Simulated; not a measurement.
# H_i (bond centre, by P) (−1) in a 54-atom cell of BP (F-43m)

How does the lattice of BP (F-43m) respond to H_i (bond centre, by P) at charge −1, and which states lie at the filling edge? The model is a cell of 54 host atoms with 1 H put in.

Method: plane-wave PAW DFT, PBE; relaxation and single points of a defect supercell at fixed charge in a uniform background.

### Step 1. Starting point

The cell holds 55 atoms: 27 B, 27 P and 1 H. Its edges and angles: a = 9.648 Å, b = 9.648 Å, c = 9.648 Å, α = 60.0°, β = 60.0°, γ = 60.0°. It derives from BP (space group F-43m). Nearest the centre at fractional (0.292, 0.625, 0.625): H55 at 0.00 Å, B35 at 0.98 Å, P10 at 0.98 Å, P28 at 2.48 Å, P12 at 2.48 Å, P16 at 2.48 Å, B29 at 2.48 Å, B33 at 2.48 Å. The cell carries charge −1.

Coordinates:

```xyz
55
Lattice="0.0000 6.8221 6.8221 6.8221 0.0000 6.8221 6.8221 6.8221 0.0000" Properties=species:S:1:pos:R:3 pbc="T T T"
B     0.0000    0.0000    0.0000
P     3.4111    3.4111    3.4111
B     2.2740    2.2740    0.0000
P     5.6851    5.6851    3.4111
B     4.5481    4.5481    0.0000
P     7.9592    7.9592    3.4111
B     2.2740    0.0000    2.2740
P     5.6851    3.4111    5.6851
B     4.5481    2.2740    2.2740
P     7.9592    5.6851    5.6851
B     6.8221    4.5481    2.2740
P    10.2332    7.9592    5.6851
B     4.5481    0.0000    4.5481
P     7.9592    3.4111    7.9592
B     6.8221    2.2740    4.5481
P    10.2332    5.6851    7.9592
B     9.0962    4.5481    4.5481
P    12.5073    7.9592    7.9592
B     0.0000    2.2740    2.2740
P     3.4111    5.6851    5.6851
B     2.2740    4.5481    2.2740
P     5.6851    7.9592    5.6851
B     4.5481    6.8221    2.2740
P     7.9592   10.2332    5.6851
B     2.2740    2.2740    4.5481
P     5.6851    5.6851    7.9592
B     4.5481    4.5481    4.5481
P     7.9592    7.9592    7.9592
B     6.8221    6.8221    4.5481
P    10.2332   10.2332    7.9592
B     4.5481    2.2740    6.8221
P     7.9592    5.6851   10.2332
B     6.8221    4.5481    6.8221
P    10.2332    7.9592   10.2332
B     9.0962    6.8221    6.8221
P    12.5073   10.2332   10.2332
B     0.0000    4.5481    4.5481
P     3.4111    7.9592    7.9592
B     2.2740    6.8221    4.5481
P     5.6851   10.2332    7.9592
B     4.5481    9.0962    4.5481
P     7.9592   12.5073    7.9592
B     2.2740    4.5481    6.8221
P     5.6851    7.9592   10.2332
B     4.5481    6.8221    6.8221
P     7.9592   10.2332   10.2332
B     6.8221    9.0962    6.8221
P    10.2332   12.5073   10.2332
B     4.5481    4.5481    9.0962
P     7.9592    7.9592   12.5073
B     6.8221    6.8221    9.0962
P    10.2332   10.2332   12.5073
B     9.0962    9.0962    9.0962
P    12.5073   12.5073   12.5073
H     8.5277    6.2536    6.2536
```

Known beforehand: the electronic dielectric constant, 9.31, and the static one, 9.42, computed on the host (DFPT, PBEsol, on the r2SCAN cell), and a cell off the functional's own equilibrium shifts the ionic part.

The cell's shortest repeat is 9.6 Å.

Spin is on, and the cell's moment is fixed at 2 μB.

### Step 2. Relaxation, PBE

Each atom starts 0.05 Å or so off its site in a random direction: a symmetric start keeps its symmetry, and would miss off-centre moves and Jahn–Teller distortions. Forces are taken at the zone centre alone. The cell holds 1 electron more than the neutral one, with a uniform background that keeps it neutral on the whole. The moment is locked at 2 μB to get this spin state; other moments, where tried, are runs of their own.

The input, qm1_M2.relax_smeared/input.yaml:

```yaml
crystal:
  lattice:
    - [0.0, 2.27404919, 2.27404919]
    - [2.27404919, 0.0, 2.27404919]
    - [2.27404919, 2.27404919, 0.0]
  atoms:
    - { symbol: B, position: [0.0, 0.0, 0.0] }
    - { symbol: P, position: [0.75, 0.75, 0.75] }
  supercell: [3, 3, 3]
  defects: [{ interstitial: { symbol: H, position: [0.291667, 0.625, 0.625] } }]
total_charge: -1
basis:
  ecutwfc: 420
  xc_grid: 2
hamiltonian:
  xc: pbe
  pseudopotentials: { kind: paw, paw: { folder: soft_1 } }
kpoints:
  mp_grid: { grid: [1, 1, 1] }
magnetization:
  spin_polarized: true
  initial_magnetization: 2
  spin_locking: { lock_magnetization: hard }
scf:
  occupations: { method: fermi_dirac, width: 0.01 }
  max_iter: 60
output:
  forces: true
  charged_corrections: { epsilon: 9.31, static_epsilon: 9.42 }
relax:
  f_tol: 0.01
  max_steps: 80
  random_displacement: { amplitude: 0.05, seed: 5829 }
checkpoint:
  write: "../qm1_M2.relax_smeared.run"
  compress: false
  write_wavefunctions: true
  write_every: 100000
```

On the command line:

```console
$ dft run input.yaml --threads 4 --pin off --max-ram 7536MiB --backend cpu --events-out ev --progress --plain --runs-dir out
```

Numbers of over 12 decimals in the logs are rounded to 6 here.

Output:

```text
[... repeated set-up lines and file paths are left out, and long positions are rounded to six places ...]
Engine: dft, aarch64-unknown-linux-gnu
Pseudopotentials: kind: paw
Pseudopotential: B, paw, valence charge 3, recommended cutoff 420 eV (normal), soft_1/B.paw
Pseudopotential: P, paw, valence charge 5, recommended cutoff 420 eV (normal), soft_1/P.paw
Pseudopotential: H, paw, valence charge 1, recommended cutoff 420 eV (normal), soft_1/H.paw
Functional definition: PBE
  parameter kappa = 0.804
  parameter beta = 0.066725
  exchange = pbe_x(kappa = kappa, mu = beta*pi^2/3)
  correlation = pbe_c(beta = beta)
Crystal: 55 atoms, lattice volume = 635.029 Å³
Basis set: ecut = 420 eV, 12339 PW (Γ), exchange–correlation on 144×144×144 points (8 copies of the dense FFT grid, shifted against one another)
Bands: 165, of which v1, the nominal top of the filled ones, is band 109 counted from 1 (108 counted from 0)
Symmetry: 1 space group operations
k-points: 1
Non-local potential: B, projectors of the file, l = 0: 2, l = 1: 2, l = 2: 1
Non-local potential: P, projectors of the file, l = 0: 2, l = 1: 2, l = 2: 1
Non-local potential: H, projectors of the file, l = 0: 2, l = 1: 1
PAW form: soft (Blöchl's): semilocal exchange-correlation on the pseudo side does not see the compensation charge
PAW one-centre angular grid: B, 110 points (default); XC on 64 Gauss nodes
PAW one-centre angular grid: P, 110 points (default); XC on 64 Gauss nodes
PAW one-centre angular grid: H, 110 points (default); XC on 64 Gauss nodes
Initial density: superposition of atomic densities (chi_scale 0.1, normalization cell)
Starting moments: Σ|m| = 2 μB on 55 of 55 sites
Initial wavefunctions: pseudopotential atomic-orbital guess
Functional: x = pbe(κ = 0.804, μ = 0.219515), c = pbe(β = 0.066725)
SCF iter   1: F=—  HF=-24635.914062 eV  |F-HF|=—  |Δ(HF+E_count)|=         —  Δρ=4.95e-2 (↑4.84e-2 ↓4.95e-2)  dr2=6.60e1  dr2_m=1.54e-2  M=2.000 μB ∫|m|=2.000 μB  β_m=0.30  ethr=3.10e-3  ⟨swp⟩=8.0  Hψ=1660  notcnv=0  defer=10
preconditioner: auto → Resta (q_TF=auto, 2.283 Å⁻¹)  ε∞=5.2  [insulator: Δε(μ)=0.066 eV  Ē_g=10.575 eV  σ=0.010 eV  W_gap=0.93  n_scr=136 (ndim 8)  ℏωp=21.8 eV  f_vac=0.000  D(μ)=6.76/eV (n_scr^D=26)  ε∞_Penn≈5.2]
spin=Collinear: Resta preconditioning applied to the charge; magnetization (m = ρ↑ − ρ↓) channel mixes plain (no charge-response kernel on spin).
SCF iter   2: F=—  HF=-24623.502605 eV  |F-HF|=—  |Δ(HF+E_count)|=    1.24e1  Δρ=3.33e-2 (↑3.24e-2 ↓3.33e-2)  dr2=2.80e1  dr2_m=8.10e-3  M=2.000 μB ∫|m|=2.003 μB  β_m=0.57  ethr=3.10e-3  ⟨swp⟩=2.0  Hψ=557  notcnv=0  defer=97
SCF iter   3: F=—  HF=-24614.738983 eV  |F-HF|=—  |Δ(HF+E_count)|=    8.76e0  Δρ=6.12e-3 (↑5.85e-3 ↓6.12e-3)  dr2=9.96e-1  dr2_m=1.35e-3  M=2.000 μB ∫|m|=2.051 μB  β_m=0.73  ethr=3.10e-3  ⟨swp⟩=3.0  Hψ=477  notcnv=0  defer=97
SCF iter   4: F=—  HF=-24614.651924 eV  |F-HF|=—  |Δ(HF+E_count)|=   8.71e-2  Δρ=1.20e-3 (↑1.20e-3 ↓1.14e-3)  dr2=2.75e-2  dr2_m=1.99e-4  M=2.000 μB ∫|m|=2.093 μB  β_m=0.87  ethr=4.57e-4  ⟨swp⟩=2.5  Hψ=613  notcnv=0  defer=97
SCF iter   5: F=—  HF=-24614.685119 eV  |F-HF|=—  |Δ(HF+E_count)|=   3.32e-2  Δρ=2.81e-4 (↑2.81e-4 ↓2.42e-4)  dr2=1.43e-3  dr2_m=2.99e-5  M=2.000 μB ∫|m|=2.104 μB  β_m=0.93  ethr=1.26e-5  ⟨swp⟩=3.5  Hψ=482  notcnv=0  defer=97
SCF iter   6: F=—  HF=-24614.687344 eV  |F-HF|=—  |Δ(HF+E_count)|=   2.22e-3  Δρ=8.71e-5 (↑8.71e-5 ↓5.57e-5)  dr2=1.74e-4  dr2_m=6.46e-6  M=2.000 μB ∫|m|=2.106 μB  β_m=0.94  ethr=6.56e-7  ⟨swp⟩=2.0  Hψ=512  notcnv=0  defer=97
SCF iter   7: F=—  HF=-24614.687406 eV  |F-HF|=—  |Δ(HF+E_count)|=   6.17e-5  Δρ=3.70e-5 (↑3.70e-5 ↓1.85e-5)  dr2=2.04e-5  dr2_m=1.92e-6  M=2.000 μB ∫|m|=2.107 μB  β_m=0.97  ethr=7.99e-8  ⟨swp⟩=2.5  Hψ=453  notcnv=0  defer=97
SCF iter   8: F=—  HF=-24614.687418 eV  |F-HF|=—  |Δ(HF+E_count)|=   1.21e-5  Δρ=1.84e-5 (↑1.84e-5 ↓6.18e-6)  dr2=4.66e-6  dr2_m=4.92e-7  M=2.000 μB ∫|m|=2.107 μB  β_m=0.98  ethr=1.15e-9  ⟨swp⟩=5.0  Hψ=984  notcnv=0
SCF iter   9: F=—  HF=-24614.687421 eV  |F-HF|=—  |Δ(HF+E_count)|=   2.57e-6  Δρ=5.04e-6 (↑5.04e-6 ↓2.69e-6)  dr2=5.61e-7  dr2_m=3.05e-8  M=2.000 μB ∫|m|=2.107 μB  β_m=0.99  ethr=1.15e-9  ⟨swp⟩=4.0  Hψ=919  notcnv=0
SCF iter  10: F=-24614.687421 eV  HF=-24614.687421 eV  |F-HF|=1.51e-8  |Δ(HF+E_count)|=   2.21e-7  Δρ=1.52e-6 (↑1.52e-6 ↓9.42e-7)  dr2=6.16e-8  dr2_m=2.31e-9  M=2.000 μB ∫|m|=2.107 μB  ethr=2.58e-10  ⟨swp⟩=3.0  Hψ=774  notcnv=0
SCF 1 converged in 10 iterations: F = -24614.687421 eV  dr2 = 6.16e-8
  greatest PAW one-centre occupation: 0.791 electrons in one spin orbital (limit 2), on the P atom at site 9 (counted from 0), in its partial waves of l = 0
relax step   1: F+E_penalty+E_count = -24614.68742073 eV  Δ(F+E_penalty+E_count) = +0.000e0 eV  max|allowed force component| = 1.875e1 eV/Å  Δτ_max = 0.0000 Å  (10 SCF iters, dr2 threshold 2.50e-6 eV, accepted)
[... the SCF cycles and remarks between the steps are left out from here to the last step ...]
relax step   2: F+E_penalty+E_count = -24619.94761634 eV  Δ(F+E_penalty+E_count) = -5.260e0 eV  max|allowed force component| = 8.167e0 eV/Å  Δτ_max = 0.1520 Å  (6 SCF iters, dr2 threshold 1.00e-4 eV, accepted)
relax step   3: F+E_penalty+E_count = -24622.39997530 eV  Δ(F+E_penalty+E_count) = -2.452e0 eV  max|allowed force component| = 2.363e0 eV/Å  Δτ_max = 0.1902 Å  (6 SCF iters, dr2 threshold 1.00e-4 eV, accepted)
relax step   4: F+E_penalty+E_count = -24622.74361168 eV  Δ(F+E_penalty+E_count) = -3.436e-1 eV  max|allowed force component| = 5.009e-1 eV/Å  Δτ_max = 0.1125 Å  (6 SCF iters, dr2 threshold 1.00e-4 eV, accepted)
relax step   5: F+E_penalty+E_count = -24622.76587517 eV  Δ(F+E_penalty+E_count) = -2.226e-2 eV  max|allowed force component| = 3.194e-1 eV/Å  Δτ_max = 0.0232 Å  (6 SCF iters, dr2 threshold 1.57e-5 eV, accepted)
relax step   6: F+E_penalty+E_count = -24622.77796855 eV  Δ(F+E_penalty+E_count) = -1.209e-2 eV  max|allowed force component| = 1.652e-1 eV/Å  Δτ_max = 0.0203 Å  (6 SCF iters, dr2 threshold 6.37e-6 eV, accepted)
relax step   7: F+E_penalty+E_count = -24622.78410335 eV  Δ(F+E_penalty+E_count) = -6.135e-3 eV  max|allowed force component| = 2.252e-2 eV/Å  Δτ_max = 0.0229 Å  (6 SCF iters, dr2 threshold 7.31e-6 eV, accepted)
SCF iter   1: F=—  HF=-24622.783912 eV  |F-HF|=—  |Δ(HF+E_count)|=         —  Δρ=1.39e-4 (↑1.11e-4 ↓1.39e-4)  dr2=3.19e-4  dr2_m=6.50e-6  M=2.000 μB ∫|m|=2.174 μB  β_m=0.30  ethr=2.72e-6  ⟨swp⟩=5.0  Hψ=774  notcnv=0  defer=96
SCF iter   2: F=—  HF=-24622.783873 eV  |F-HF|=—  |Δ(HF+E_count)|=   3.86e-5  Δρ=9.69e-5 (↑7.81e-5 ↓9.69e-5)  dr2=1.33e-4  dr2_m=3.74e-6  M=2.000 μB ∫|m|=2.174 μB  β_m=0.59  ethr=1.47e-7  ⟨swp⟩=2.0  Hψ=464  notcnv=0  defer=96
SCF iter   3: F=—  HF=-24622.783839 eV  |F-HF|=—  |Δ(HF+E_count)|=   3.35e-5  Δρ=1.42e-5 (↑1.26e-5 ↓1.42e-5)  dr2=2.30e-6  dr2_m=2.24e-7  M=2.000 μB ∫|m|=2.174 μB  β_m=0.71  ethr=6.10e-8  ⟨swp⟩=2.0  Hψ=450  notcnv=0  defer=96
SCF iter   4: F=—  HF=-24622.784256 eV  |F-HF|=—  |Δ(HF+E_count)|=   4.17e-4  Δρ=2.82e-6 (↑2.72e-6 ↓2.82e-6)  dr2=9.16e-8  dr2_m=1.87e-8  M=2.000 μB ∫|m|=2.174 μB  β_m=0.86  ethr=4.59e-11  ⟨swp⟩=3.5  Hψ=1179  notcnv=0
iter 5 did not close the SCF: its close was put off for a magnetic moment that had not settled (scf_convergence_deferred on its scf_iter line)
SCF iter   5: F=-24622.784256 eV  HF=-24622.784256 eV  |F-HF|=1.95e-9  |Δ(HF+E_count)|=   7.87e-8  Δρ=6.69e-7 (↑6.69e-7 ↓6.33e-7)  dr2=8.04e-9  dr2_m=1.16e-9  M=2.000 μB ∫|m|=2.174 μB  β_m=0.91  ethr=4.20e-11  ⟨swp⟩=2.0  Hψ=955  notcnv=0
SCF iter   6: F=-24622.784256 eV  HF=-24622.784256 eV  |F-HF|=2.40e-10  |Δ(HF+E_count)|=   5.60e-9  Δρ=2.00e-7 (↑2.00e-7 ↓1.53e-7)  dr2=6.29e-10  dr2_m=6.65e-11  M=2.000 μB ∫|m|=2.174 μB  ethr=3.69e-12  ⟨swp⟩=1.5  Hψ=796  notcnv=0
SCF 8 converged in 6 iterations: F = -24622.784256 eV  dr2 = 6.29e-10
relax step   8: F+E_penalty+E_count = -24622.78425643 eV  Δ(F+E_penalty+E_count) = -1.531e-4 eV  max|allowed force component| = 3.291e-3 eV/Å  Δτ_max = 0.0065 Å  (6 SCF iters, accepted)
NSCF: frozen V_eff on 1 k-points
the band table was solved once a step of the walk had ended and its energy, with any forces and stress, was formed, with the checks that follow a solve (1993 applications of the Hamiltonian). They found nothing against the state; [...]
SCF converged after 6 iterations
Stability checked in part: among states of this total moment the steps that led to this state did not find it unstable. No probe was made; neither looks for a lower state of another moment (fixed_total_moment; see scf.lower_state_search)
Magnetization: 2.0000 μB (110.0000 up, 108.0000 down)
Absolute magnetization: 2.1803 μB (∫|ρ↑−ρ↓|, with the PAW one-centre terms)
Spin contamination: 0.0040 ħ² per cell (⟨S²⟩ above its minimum at these occupations)
Per-site moments (μB) at R_I (Å): [(0.00957692, 0.807893), (0.00718379, 0.811068), (0.00401878, 0.809967), [... 52 left out ...]
Free energy (F): -24622.784256 eV
Harris-Foulkes:  -24622.784256 eV  (|F-HF|=2.40e-10)
Internal energy: -24622.783450 eV  (E = F + TS)
E sigma→0 (E₀):  -24622.783853 eV
Entropy (-TS):   -0.000807 eV (-0.015 meV/atom)
Fermi energy:    10.117894 (↑ 10.496195, ↓ 9.512087) eV
--- Per-component energies (eV) ---
  E_band       = 623.707546
  E_kinetic    = 3350.563782
  E_local      = -1743.203975  (includes V_loc(G=0)·N_el)
  E_nonlocal   = 1067.627038
  E_hartree    = 495.421401
  E_xc         = -2911.457246
  E_vxc        = -2764.238341  (∫ρ·V_xc dr)
  E_paw        = -17182.100337  (= ΣΔE_a)
  E_vpaw       = -277.882848  (= ΣTr[D̂ρ^β])
  E_aug_tail   = -0.000976  (compensation charges beyond the density's cutoff)
  E_ewald      = -7699.633135
  E_smearing   = -0.000807  (= −TS)
  E_closure    = 0.000000  (closes the sum)
  E_deformation_potential = -16.169899  (in the stress; not in F)
  Σ components = -24622.784256   (vs F -24622.784256, Δ=0.00e0)
--- Forces (eV/Å), atoms counted from 1 ---
  atom   1  B      0.00109548     0.00070849     0.00069398
  atom   2  P     -0.00023675    -0.00115362    -0.00033025
  [... 7 atoms left out ...]
  atom  10  P     -0.00211941    -0.00329140    -0.00319271
  [... 1 atom left out ...]
  atom  12  P      0.00093268     0.00143421    -0.00012831
  [... 3 atoms left out ...]
  atom  16  P      0.00059737    -0.00039307     0.00096589
  atom  17  B     -0.00062742     0.00025565     0.00104600
  [... 10 atoms left out ...]
  atom  28  P     -0.00061722     0.00059599     0.00045578
  atom  29  B      0.00084344    -0.00103315     0.00122625
  [... 3 atoms left out ...]
  atom  33  B      0.00133820     0.00129186    -0.00132948
  [... 1 atom left out ...]
  atom  35  B      0.00119429     0.00064697     0.00075894
  [... 15 atoms left out ...]
  atom  51  B      0.00051751    -0.00182346    -0.00112738
  [... 3 atoms left out ...]
  atom  55  H      0.00052096     0.00042340    -0.00028432
  max |Σ_I F_I| component: 5.70e-6 eV/Å
--- Charged-cell corrections in eV (Makov–Payne, q = -1.000 e, ε = 9.420) ---
  F (periodic)     = -24622.784256  (uncorrected; the corrections below are reported, never added to it)
  E_corr1          = +0.256830  (monopole, q²α_M/2εL)
  F Makov-Payne    = -24622.527426  (F + E_corr1; no measured alignment; for a localised charge, not one spread in a band: unchecked)
  no potential alignment in this run, which stands beside a crystal: run the host's input off dft write-host-input, and read the two finished runs by dft place-levels (neither reads a slab, a wire or a sheet, whose cell leaves a vacuum)
--- Band table (eV) ---
  k-point 0 ↑: bands = ["-6.2739", "-4.7139", "-4.3899", "-4.3362", [... 157 left out ...] "17.1376", "17.2139", "17.2140", "17.3293"]
  k-point 0 ↓: bands = ["-6.2131", "-4.5641", "-4.3346", "-4.2968", [... 157 left out ...] "17.2774", "17.2806", "17.2807", "17.3705"]
--- Relaxed structure (8 steps of the walk, 8 accepted, 0 SCFs on fresh bases) ---
  F+E_penalty+E_count = -24622.78425643 eV   max|allowed force component| = 3.291e-3 eV/Å
  atoms:
    - { symbol: B, position: [-0.001032, 0.001226, -0.000208] }
    - { symbol: P, position: [0.249838, 0.249832, 0.248405] }
    [... 7 atoms left out ...]
    - { symbol: P, position: [0.229524, 0.563627, 0.562181] }
    [... 1 atom left out ...]
    - { symbol: P, position: [0.251120, 0.585264, 0.920961] }
    [... 3 atoms left out ...]
    - { symbol: P, position: [0.251126, 0.922425, 0.583835] }
    - { symbol: B, position: [-0.006674, 0.666679, 0.665244] }
    [... 10 atoms left out ...]
    - { symbol: P, position: [0.588324, 0.585265, 0.583831] }
    - { symbol: B, position: [0.332556, 0.327424, 0.665237] }
    [... 3 atoms left out ...]
    - { symbol: B, position: [0.332551, 0.666671, 0.325964] }
    [... 1 atom left out ...]
    - { symbol: B, position: [0.347644, 0.681750, 0.680291] }
    [... 15 atoms left out ...]
    - { symbol: B, position: [0.664587, 0.667533, 0.334271] }
    [... 3 atoms left out ...]
    - { symbol: H, position: [0.295732, 0.629706, 0.628043] }
```

Wall time 43 s (4 threads of Arm Neoverse V2, shared host); peak memory 1 GiB; 2.8 min of CPU time.

The steps of the relaxation:

| step | energy less that of the first step (eV) | largest force component (eV/Å) |
| --- | --- | --- |
| 1 | 0.0000 | 18.7488 |
| 2 | -5.2602 | 8.1665 |
| 3 | -7.7126 | 2.3629 |
| 4 | -8.0562 | 0.5009 |
| 5 | -8.0785 | 0.3194 |
| 6 | -8.0905 | 0.1652 |
| 7 | -8.0967 | 0.0225 |
| 8 | -8.0968 | 0.0033 |

The atoms that moved most (Å, from the sites as typed, ahead of the random displacement, the mean shift of all atoms taken out):

| atom | dx | dy | dz | length |
| --- | --- | --- | --- | --- |
| P10 | -0.276 | -0.276 | -0.276 | 0.478 |
| B35 | 0.198 | 0.198 | 0.199 | 0.344 |
| H55 | 0.055 | 0.056 | 0.058 | 0.098 |
| B33 | -0.048 | -0.048 | -0.007 | 0.068 |
| B29 | -0.048 | -0.007 | -0.048 | 0.068 |
| B17 | -0.007 | -0.047 | -0.047 | 0.067 |
| P28 | 0.019 | 0.045 | 0.045 | 0.067 |
| P16 | 0.045 | 0.019 | 0.045 | 0.067 |

The largest force component ends at 0.0033 eV/Å, within the tolerance of 0.01 eV/Å. The energy fell by 8.10 eV, counted from the randomly displaced start.

Neighbours of H55 at the end:

```
atom  distance (Å)
 B35         1.231
 P10         1.561
 P28         2.470
 P16         2.471
 P12         2.472
 B33         2.608
 B29         2.609
 B17         2.609
```

Among the bonds that opened: P10–B35 1.97 to 2.79 Å.

(Part 1 of 2 ends here.)

[Logs are printed without paths, hosts, clocks, repeated set-up lines and the standing remarks that a program may print on its own settings, such as how far it seeks lower states.]

[Hosts, paths, dates, database ids (printed as entryN), source tags and the programs' standing remarks are cut or masked in the printed files.]

[A defect's name tells the site on which it was built; relaxed atoms can leave that site.]

[For some hosts the program warned that the k-mesh of the response run may be too coarse for force constants and the static dielectric constant; such warnings are not shown here.]
